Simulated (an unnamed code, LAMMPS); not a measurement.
## Neighbourhoods of single atoms in Mg2+ TFSI- in gamma-butyrolactone at 470 K (110 atoms)

Density of this cell: 1.50 g/cm³. The cell holds 110 atoms: 4 N, 8 S, 24 O, 24 C, 24 F, 24 H and 2 Mg. Cell: a = 11.872 Å, b = 11.872 Å, c = 11.872 Å, α = 90.0°, β = 90.0°, γ = 90.0°. 4 gamma-butyrolactone, 2 Mg2+, 4 TFSI- placed at random, at 1.5 g/cm³; overlaps pushed apart, then 10 ps at 550 K with divalent ions of Li, Roberts, Chakravorty and Merz (J. Chem. Theory Comput. 9, 2733 (2013)); MMFF94 bonds, angles, torsions, charges and radii (Halgren, J. Comput. Chem. 17, 490 (1996)) in harmonic and 12-6 forms; charges of ions scaled by 0.8. Snapshot after 30 ps at 470 K and fixed volume.

Method: Kohn-Sham DFT, PBE+D4, PAW (set soft_2), plane waves (unnamed code; cutoff 420 eV, Γ point, fermi-dirac smearing of 0.025 eV), at the geometry as built.

The whole cell was solved; only parts of it are printed.

A closer look about S54, which bears the longest force: 22 atoms, nearest first, numbered in the order of the input, with positions taken from that point.

```
 atom      x      y      z  distance (Å)  bonds     Fx     Fy  Fz (eV/Å)
  S54   0.00   0.00   0.00          0.00      4   3.71  -5.32       0.87
  O56  -1.35   0.06  -0.47          1.43      2  -2.50   0.52      -0.23
  O55   0.81  -1.14  -0.48          1.48      1  -1.43   0.52       0.45
  N46   0.91   1.22   0.02          1.52      2   0.79   2.62      -0.81
  C57  -0.17  -0.24   1.79          1.82      4  -1.14  -1.48       1.14
  S47   1.19   1.64  -1.50          2.52      4   1.53   0.23       0.02
  F58  -0.26   0.93   2.40          2.58      1   0.59  -0.16       0.49
  F60  -1.38  -0.90   2.00          2.59      1   1.36   0.19      -0.22
  F59   0.84  -1.05   2.30          2.67      1  -1.22   1.42      -0.45
  O48   0.02   1.42  -2.36          2.75      2  -0.21  -0.08      -0.43
Mg110  -1.78   0.45  -2.32          2.96      6   0.31  -0.89      -0.70
  O73  -0.62  -1.21  -2.88          3.19      2   1.52  -1.48       0.07
  O49   2.49   1.35  -2.07          3.51      1  -0.80  -0.17       0.50
  C74   0.30  -2.03  -3.10          3.72      3  -0.79   1.96      -1.16
  C50   1.17   3.45  -1.35          3.88      4   0.52  -0.27       1.63
  F51   0.13   3.91  -0.65          3.96      1  -0.27   0.17       0.65
  H72  -4.03  -0.25   1.00          4.16      1   0.30  -0.03      -0.07
  O40  -3.48   2.31   0.12          4.18      1  -0.66   1.17      -2.22
 H107  -0.22   3.91   1.48          4.18      1   0.10  -0.20       0.30
  O41  -2.92   2.01  -2.23          4.19      2   1.77  -0.81      -2.18
  H80   0.20  -3.88  -1.99          4.37      1  -1.18   0.06      -0.80
  O78   1.39  -1.68  -3.84          4.42      2  -0.02   1.71       1.30
```

The column of bonds counts only the pairs C-C within 1.85 Å, C-F within 1.62 Å, C-H within 1.34 Å, C-O within 1.73 Å, C-S within 2.21 Å, O-S within 1.93 Å, O-Mg within 2.62 Å, S-N within 2.02 Å; other neighbours, such as metal atoms beside each other in a compound, aren't counted, and periodic images can show an atom twice.

A closer look about Mg110, one of the 2 Mg atoms: 22 atoms, nearest first, numbered in the order of the input, with positions taken from that point.

```
 atom      x      y      z  distance (Å)  bonds     Fx     Fy  Fz (eV/Å)
Mg110   0.00   0.00   0.00          0.00      6   0.31  -0.89      -0.70
  O41  -1.14   1.57   0.09          1.94      2   1.77  -0.81      -2.18
  O56   0.43  -0.38   1.86          1.94      2  -2.50   0.52      -0.23
  O25  -0.36   0.20  -1.93          1.98      2   0.65  -0.14      -0.15
  O48   1.80   0.97  -0.03          2.05      2  -0.21  -0.08      -0.43
  O73   1.16  -1.66  -0.56          2.10      2   1.52  -1.48       0.07
  O18  -1.89  -0.94  -0.11          2.11      2  -0.27  -0.28       0.25
  S54   1.78  -0.45   2.32          2.96      4   3.71  -5.32       0.87
  S39  -1.96   2.24   1.02          3.15      4  -1.29   1.79       5.04
  S17  -2.45  -1.67  -1.25          3.22      4   0.38  -2.00       0.44
  S24  -1.34  -0.03  -2.97          3.26      4  -1.72   2.66       1.15
  S47   2.97   1.20   0.82          3.30      4   1.53   0.23       0.02
  C74   2.08  -2.48  -0.77          3.33      3  -0.79   1.96      -1.16
  O40  -1.70   1.86   2.44          3.51      1  -0.66   1.17      -2.22
  O55   2.59  -1.59   1.84          3.55      1  -1.43   0.52       0.45
  N46   2.69   0.77   2.35          3.65      2   0.79   2.62      -0.81
  N16  -2.66  -0.88  -2.60          3.82      2   1.21   2.12      -0.43
  O19  -1.86  -2.96  -1.55          3.82      1  -0.57   0.26       0.77
  F30   0.31  -2.01  -3.38          3.94      1  -1.13   1.25      -0.83
  F43  -3.76   1.14  -0.56          3.97      1   0.58   1.54       0.08
  H72  -2.25  -0.69   3.32          4.07      1   0.30  -0.03      -0.07
  O78   3.16  -2.13  -1.52          4.10      2  -0.02   1.71       1.30
```

The column of bonds counts only the pairs C-C within 1.85 Å, C-F within 1.62 Å, C-H within 1.34 Å, C-O within 1.73 Å, C-S within 2.21 Å, O-S within 1.93 Å, O-Mg within 2.62 Å, S-N within 2.02 Å; other neighbours, such as metal atoms beside each other in a compound, aren't counted, and periodic images can show an atom twice.

The surroundings of C87, picked at random, nearest first, numbered as they follow in the input and with coordinates relative to it.

```
 atom      x      y      z  distance (Å)  bonds     Fx     Fy  Fz (eV/Å)
  C87   0.00   0.00   0.00          0.00      4   0.94   2.37      -2.48
  H92  -0.25   0.05   1.03          1.06      1   0.03   0.24       1.19
  H91  -0.26   0.99  -0.56          1.16      1   0.31  -1.42       1.05
  C88  -0.51  -1.23  -0.65          1.48      4  -2.66  -0.38      -1.42
  C86   1.52  -0.29  -0.21          1.56      3  -0.14   0.55       1.99
  H93  -0.35  -1.13  -1.76          2.12      1  -0.59   0.05       0.46
  H94  -1.55  -1.61  -0.43          2.28      1   0.86   0.81      -0.23
  C89   0.46  -2.24  -0.24          2.29      4  -1.51  -2.63       2.42
  O90   1.67  -1.62  -0.24          2.34      2   2.71   1.21      -1.09
  O85   2.49   0.45  -0.11          2.53      2  -1.77  -0.73      -0.38
  H95   0.33  -2.62   0.84          2.77      1  -0.35   0.44      -1.46
  H96   0.39  -3.06  -0.93          3.22      1   0.55  -0.79      -0.31
  O49  -0.68  -0.87   3.28          3.46      1  -0.80  -0.17       0.50
  F52  -2.18   1.60   2.79          3.88      1   0.36   1.71      -2.70
  F21   1.97  -2.44   2.39          3.94      1   0.59  -1.74      -0.19
  F43   3.16  -0.62   2.48          4.07      1   0.58   1.54       0.08
  H68   1.56  -1.02  -3.68          4.13      1   0.61  -0.72      -0.08
   O4   1.86   1.76  -3.40          4.26      1  -0.68   0.77      -0.65
Mg109   4.07   1.10  -0.96          4.32      6   0.79   0.84       0.10
  S47  -1.98  -0.57   3.85          4.37      4   1.53   0.23       0.02
  O48  -3.15  -0.79   3.00          4.42      2  -0.21  -0.08      -0.43
  O61   3.67   0.03  -2.52          4.45      2  -0.34  -1.66      -1.11
  O11   3.13   3.02  -0.99          4.46      2  -0.73  -0.64       1.42
  F44   2.22   0.89   3.82          4.51      1   1.65  -0.19      -0.60
  O78  -1.78  -3.89   1.51          4.54      2  -0.02   1.71       1.30
 H108  -2.46   1.26  -3.67          4.60      1   0.51  -0.08       0.79
  C50  -2.00   1.24   4.01          4.65      4   0.52  -0.27       1.63
  O33   4.28   1.50   1.22          4.69      2   0.91   1.29       1.69
  F38   2.36   3.34   2.50          4.79      1   0.58   0.39      -0.12
  C42   3.25  -0.04   3.68          4.91      4  -2.80  -0.81       0.13
  F53  -0.84   1.68   4.54          4.91      1  -0.50   0.13      -0.24
   S2   1.19   3.02  -3.73          4.95      4   0.18  -3.57      -0.21
  F23   1.93  -4.37   1.38          4.97      1   1.22   0.74       0.59
  C62   3.63  -0.94  -3.29          4.99      3   2.05   2.97       0.53
   O3  -0.21   2.95  -4.05          5.01      1  -0.45   0.53      -0.02
  C20   2.67  -3.61   2.26          5.02      4  -2.48  -0.33       0.42
  H83  -0.12  -4.99   0.67          5.04      1  -0.75   0.44       0.49
  N16   4.27  -2.65   0.44          5.04      2   1.21   2.12      -0.43
  C63   2.54  -1.31  -4.16          5.04      4  -2.60   0.46       0.95
```

The column of bonds counts only the pairs C-C within 1.85 Å, C-F within 1.62 Å, C-H within 1.34 Å, C-O within 1.73 Å, C-S within 2.21 Å, O-S within 1.93 Å, O-Mg within 2.62 Å, S-N within 2.02 Å; other neighbours, such as metal atoms beside each other in a compound, aren't counted, and periodic images can show an atom twice.

Neighbours are counted within 1.85 Å (C-C), 1.62 Å (C-F), 1.34 Å (C-H), 1.73 Å (C-O), 2.21 Å (C-S), 1.93 Å (O-S), 2.62 Å (O-Mg), 2.02 Å (S-N).

Length of the force by element and coordination:

```
element  coordination  atoms  mean length of the force (eV/Å)  spread  least  most
      C           all     24                             2.75   0.966  0.996  5.03
      C             3      4                             2.61   0.613   2.07  3.65
      C             4     20                             2.77    1.02  0.996  5.03
      F           all     24                             1.41   0.803  0.225  3.22
      H           all     24                             1.10   0.410  0.311  1.91
     Mg           all      2                             1.17   0.006   1.16  1.17
      N           all      4                             2.39   0.795   1.08  3.16
      O           all     24                             1.72   0.827  0.461  3.30
      O             1      8                             1.39   0.583  0.692  2.59
      O             2     16                             1.88   0.879  0.461  3.30
      S           all      8                             3.59    1.66   1.54  6.55
```

The force components of 1.3 eV/Å r.m.s. hold both thermal displacement and the mismatch between the potential that made the cell and DFT, above all in bond lengths inside molecules. The network of contacts between molecules at the start is that of the classical potential that made the cell, and needn't be the one that DFT or experiment would give. The density was typed from a rule of thumb and may lie off the real one at this temperature. Only the Γ point is sampled, in a cell whose shortest periodic width is 12 Å.

Cost of the run (unnamed code, SCF, PBE+D4, MgH12C12S4N2O12F12, 110 atoms, k-mesh 1×1×1, cutoff 420 eV): 14 s of wall time on 4 threads of Intel Xeon 6975P-C (Granite Rapids), shared host.

[Logs are printed without paths, hosts, clocks, repeated set-up lines and the standing remarks that a program may print on its own settings, such as how far it seeks lower states.]

[Hosts, paths, dates, database ids (printed as entryN), source tags and the programs' standing remarks are cut or masked in the printed files.]

[The MMFF94 radii named for the starting cell were scaled by 0.96; in molecules described by MMFF94, hydrogen bound to N, O or S took a small fixed 12-6 site in their place.]
